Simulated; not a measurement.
# The vacancy V_B in BP (F-43m) at charge 0, part 2 of 2

Aim: the structure, spin and electronic states of V_B in BP (F-43m) with charge 0. The model is a cell of 64 host atoms with 1 B taken out.

Plane-wave PAW DFT, r2SCAN; relaxation and single points of a defect supercell.

So far: The structure; Relaxation, r2SCAN.

### Step 3. Single point

Level of this step: plane-wave PAW DFT, r2SCAN; single point of a neutral defect supercell on the structure relaxed with r2SCAN; PAW set soft_1.

The relaxed structure is kept and the sampling changed to a 2×2×2 shifted mesh. This run also reports how far each state near the gap is spread, and the spin density at the nuclei.

The sampling is now a 2×2×2 shifted mesh.

Contents of q0_M1.point/input.yaml:

```yaml
crystal:
  checkpoint: "../q0_M1.relax.run"
  host: checkpoint
basis:
  ecutwfc: 500
  xc_grid: 2
hamiltonian:
  xc: r2scan
  pseudopotentials: { kind: paw, paw: { folder: soft_1 } }
kpoints:
  mp_grid: { grid: [2, 2, 2], shift: [0.5, 0.5, 0.5] }
magnetization:
  spin_polarized: true
  initial_magnetization: 1
  spin_locking: { lock_magnetization: hard }
scf:
  occupations: { method: fermi_dirac, width: 0.01 }
  max_iter: 100
output:
  forces: true
  eigenvalues: true
  charged_corrections:
    epsilon: 9.31
    static_epsilon: 9.42
    defect_position: [0.5, 0.5, 0.5]
  eigenstates: { localisation: true }
  populations: true
  efg: {}
checkpoint:
  read: "../q0_M1.relax.run"
  write: "../q0_M1.point.run"
  compress: false
  write_wavefunctions: false
  write_every: 100000
```

On the command line:

```
$ dft run input.yaml --threads 4 --pin off --max-ram 7536MiB --backend cpu --events-out ev --progress --plain --runs-dir out
```

Numbers of over 12 decimals in the logs are rounded to 6 here.

Log:

```text
[...]
crystal.checkpoint: the structure is that of <dir>, a `relax` run, at its step 9: its result, under r2scan at a charge of 0 e; 63 atoms read, 0 with a starting moment; crystal.structure_sha256 for this input is
[...]
Crystal: 63 atoms, lattice volume = 746.819 Å³
Basis set: ecut = 500 eV, 18949 PW (Γ), exchange–correlation on 144×144×144 points (8 copies of the dense FFT grid, shifted against one another)
Bands: 190, of which v1, the nominal top of the filled ones, is band 127 counted from 1 (126 counted from 0)
Symmetry: 1 space group operations
[...]
k-points: 4 of 8 (time reversal used)
[...]
Stability of the state it starts from, as read at its close in the collinear treatment: not read, because the mixer in use, unlike msr1, does not test its closes by its own steps (another_mixer); its run was given moments
Starting moments: Σ|m| = 1 μB on 63 of 63 sites; this step starts from the density that it was given
[...]
SCF iter  15: F=-29173.034225 eV  HF=-29173.034225 eV  |F-HF|=3.27e-10  |Δ(HF+E_count)|=   2.93e-9  Δρ=2.73e-7 (↑2.73e-7 ↓2.53e-7)  dr2=1.69e-9  dr2_τ=9.17e-12  dr2_m=5.92e-11  M=1.000 μB ∫|m|=1.127 μB  ethr=3.19e-12  ⟨swp⟩=4.0  Hψ=3491  notcnv=0
SCF 1 converged in 15 iterations: F = -29173.034225 eV  dr2 = 1.69e-9
[...]
this state was not tested for a lower state beside it, because the mixer in use, unlike msr1, does not test its closes by its own steps (another_mixer; see scf.mixing.algorithm and scf.lower_state_search)
SCF converged after 15 iterations
Magnetization: 1.0000 μB (127.0000 up, 126.0000 down)
Absolute magnetization: 1.1304 μB (∫|ρ↑−ρ↓|, with the PAW one-centre terms)
[...]
Per-site moments (μB) at R_I (Å): [(0.00105621, 0.810716), (0.000474892, 0.808182), (0.000473435, 0.808132), [... 60 left out ...]
Free energy (F): -29173.034225 eV
[...]
Internal energy: -29173.030437 eV  (E = F + TS)
E sigma→0 (E₀):  -29173.032331 eV
Entropy (-TS):   -0.003787 eV (-0.060 meV/atom)
Fermi energy:    9.383450 (↑ 9.383450, ↓ 9.361055) eV
[...]
--- Forces (eV/Å), atoms counted from 1 ---
  atom   1  B      0.02332913     0.05067114    -0.02111628
  atom   2  B      0.01115862     0.04954994    -0.03871434
  [... 13 atoms left out ...]
  atom  16  P      0.35499763     0.27949415    -0.35277292
  [... 6 atoms left out ...]
  atom  23  P      0.14973357    -0.07869797    -0.04231421
  [... 3 atoms left out ...]
  atom  27  B     -0.05512662     0.10805678     0.20814341
  [... 10 atoms left out ...]
  atom  38  P      0.04052291    -0.07228361    -0.15223944
  [... 3 atoms left out ...]
  atom  42  B     -0.20685451     0.10788565     0.05429755
  [... 7 atoms left out ...]
  atom  50  B     -0.18574628     0.02437327    -0.01420075
  atom  51  B      0.01631434     0.02103355     0.18724030
  [... 5 atoms left out ...]
  atom  57  B     -0.16872390    -0.02040829     0.01855437
  atom  58  B     -0.01887045    -0.02048766     0.16989446
  [... 1 atom left out ...]
  atom  60  P      0.09160996     0.43222408    -0.08757106
  [... 3 atoms left out ...]
  max |Σ_I F_I| component: 2.05e-3 eV/Å
--- PAW observables at the nuclei: V_zz in 10²¹ V/m², potentials from the cell's mean, atoms counted from 1 ---
  [... 30 lines on atoms farther from the defect left out ...]
  atom  16  P  V_zz =    +3.247200   η = 0.4186   by run symmetry: allowed
            electrostatic potential = -1495.080780 V   contact ρ = 16087.727653 e/Å³   contact ρ_s (e/Å³): all electrons +0.097759, valence +0.093020
  [... 12 lines on atoms farther from the defect left out ...]
  atom  23  P  V_zz =    +1.757382   η = 0.2461   by run symmetry: allowed
[...]
atom  27  B  V_zz =    +0.395579   η = 0.1164   by run symmetry: allowed
[...]
atom  38  P  V_zz =    +1.730000   η = 0.2437   by run symmetry: allowed
[...]
atom  42  B  V_zz =    +0.395333   η = 0.1183   by run symmetry: allowed
[...]
atom  50  B  V_zz =    +0.343763   η = 0.1094   by run symmetry: allowed
[...]
atom  51  B  V_zz =    +0.343589   η = 0.1072   by run symmetry: allowed
[...]
atom  57  B  V_zz =    -0.138582   η = 0.6367   by run symmetry: allowed
[...]
atom  58  B  V_zz =    -0.137726   η = 0.6592   by run symmetry: allowed
[...]
atom  60  P  V_zz =    -1.702184   η = 0.2986   by run symmetry: allowed
[...]
--- Band table (eV; the first three rows and the last of 8) ---
[...]
[... further k-points left out ...]
--- Löwdin populations: 63 sites ---
  site symbol       q [e]    m [muB]
     0      B      3.6325     0.0014
     1      B      3.6365     0.0005
  [... 13 atoms left out ...]
    15      P      4.4945     0.0201
  [... 6 atoms left out ...]
    22      P      4.5312     0.1611
  [... 3 atoms left out ...]
    26      B      3.6132     0.0030
  [... 10 atoms left out ...]
    37      P      4.5315     0.1642
  [... 3 atoms left out ...]
    41      B      3.6132     0.0030
  [... 7 atoms left out ...]
    49      B      3.6130    -0.0045
    50      B      3.6131    -0.0045
  [... 5 atoms left out ...]
    56      B      3.6220     0.0058
    57      B      3.6217     0.0056
  [... 1 atom left out ...]
    59      P      4.5892     0.3576
  [... 3 atoms left out ...]
  spilling = 0.008363 (of n_electrons = 253.000000)
```

The job ended after 72 s (4 threads of Intel Xeon 6975P-C (Granite Rapids), shared host; peak memory 4.1 GiB).

In the SCF lines HF is the Harris–Foulkes energy and dr2 the Hartree energy of the density residual, in eV; the loop may stop once dr2 is under the threshold and the program's other checks hold. Hψ counts applications of the Hamiltonian.

Under r2SCAN at a 2×2×2 shifted mesh the largest force component on this structure is 0.43 eV/Å, so it isn't at rest in these settings.

States next to the filling edge at the first k-point, on the run's own zero (eigenstates.tsv). The participation number counts the atoms that a state is spread over, of 63; bands count from 0.

```csv
spin,band,energy (eV),occupation,participation,largest share on,share
down,120,7.636,1.00,44.5,B1,0.06
down,121,7.637,1.00,44.0,B1,0.06
down,122,7.857,1.00,54.7,B17,0.02
down,123,8.348,1.00,51.8,P16,0.04
down,124,8.363,1.00,52.4,B25,0.03
down,125,9.128,1.00,6.3,P60,0.37
down,126,9.646,0.00,9.4,P23,0.23
down,127,9.682,0.00,11.5,P16,0.24
down,128,11.017,0.00,60.5,P30,0.02
down,129,11.024,0.00,60.4,B52,0.02
down,130,11.136,0.00,58.0,P5,0.03
up,121,7.618,1.00,43.3,B1,0.06
up,122,7.850,1.00,54.8,B17,0.02
up,123,8.316,1.00,50.2,P38,0.04
up,124,8.322,1.00,50.1,P16,0.05
up,125,8.591,1.00,6.7,P60,0.36
up,126,9.383,0.51,10.9,P38,0.20
up,127,9.563,0.00,10.2,P16,0.27
up,128,11.002,0.00,60.6,P22,0.02
up,129,11.011,0.00,60.5,B52,0.02
up,130,11.114,0.00,58.4,P5,0.03
up,131,11.548,0.00,61.5,P8,0.02
```

Valence electrons by atom (Löwdin), nearest atoms first, with the excess over far atoms of the same element, which can also hold differences between inequivalent host sites (the log counts sites from 0):

```csv
atom,distance from the centre (Å),electrons,excess
P60,1.93,4.589,0.296
P23,1.99,4.531,0.238
P38,1.99,4.532,0.238
P16,2.03,4.495,0.201
B42,3.18,3.613,-0.022
B27,3.18,3.613,-0.022
B51,3.18,3.613,-0.022
B50,3.18,3.613,-0.022
```

The largest moments in the atoms' spheres: P60 0.12, P38 0.06, P23 0.06, B9 0.01, P61 0.01, P62 0.01 μB.

Isotropic hyperfine couplings from the contact spin densities (Fermi contact term with core polarisation, no dipolar part), the largest:

```csv
atom,isotope,distance from the centre (Å),contact spin density (e/Å³),A (MHz)
P60,31P,1.93,2.27,609.1
P38,31P,1.99,0.917,246.1
P23,31P,1.99,0.904,242.6
P61,31P,4.94,0.141,37.9
P62,31P,4.94,0.141,37.9
P63,31P,4.95,0.122,32.8
P16,31P,2.03,0.0978,26.2
P37,31P,4.94,0.0763,20.5
P21,31P,4.94,0.0750,20.1
P40,31P,4.94,0.0572,15.4
```

From the caveats of place-levels on the r2SCAN run of this state at a 2×2×2 shifted mesh, each cut to its opening words:

- charge 0 (1 μB): its displacements don't fall off away from the defect: farther atoms stand 0.012 Å off the host's places
- charge 0 (1 μB): flagged: stability check not made

### Step 4. Results

| Quantity | Value |
| --- | --- |
| charge | 0 |
| total moment | 1.00 μB, locked in the input |
| energy gained in the first finished relaxation of this state as set up | 1.73 eV, from the randomly displaced start |
| largest displacement from the ideal sites | 0.09 Å |
| atoms nearest to the centre | P 1.93, P 1.99, P 1.99, P 2.03, B 3.18, B 3.18, B 3.18, B 3.18, B 3.19, B 3.20, B 3.20, B 3.20, B 3.21, B 3.21 Å |
| states at the filling edge | filled in part |

In words: At charge 0 the cell relaxes by 1.73 eV from its start (a figure that depends in part on that start) in its first finished relaxation; after the last one (r2SCAN) atoms stand up to 0.09 Å from the ideal sites. place-levels (r2SCAN) holds charge 0 at 1 μB, and puts (+1/0) at 0.08 eV and (0/−1) at 0.51 eV above the valence top, with a gap of 1.37 eV. The energy fell by 1.733 eV from the randomly displaced start; against the sites as typed, P16 ends farthest off, by 0.09 Å, once the mean shift is taken out. Under r2SCAN at a 2×2×2 shifted mesh, some levels at the filling edge are filled in part, under a smearing of 0.01 eV. What this leaves open: r2SCAN makes the gap too small and tends to spread out bound carriers; force components of up to 0.43 eV/Å remain in a run at the final settings.

[Logs are printed without paths, hosts, clocks, repeated set-up lines and the standing remarks that a program may print on its own settings, such as how far it seeks lower states.]

[Hosts, paths, dates, database ids (printed as entryN), source tags and the programs' standing remarks are cut or masked in the printed files.]

[A defect's name tells the site on which it was built; relaxed atoms can leave that site.]

[For some hosts the program warned that the k-mesh of the response run may be too coarse for force constants and the static dielectric constant; such warnings are not shown here.]
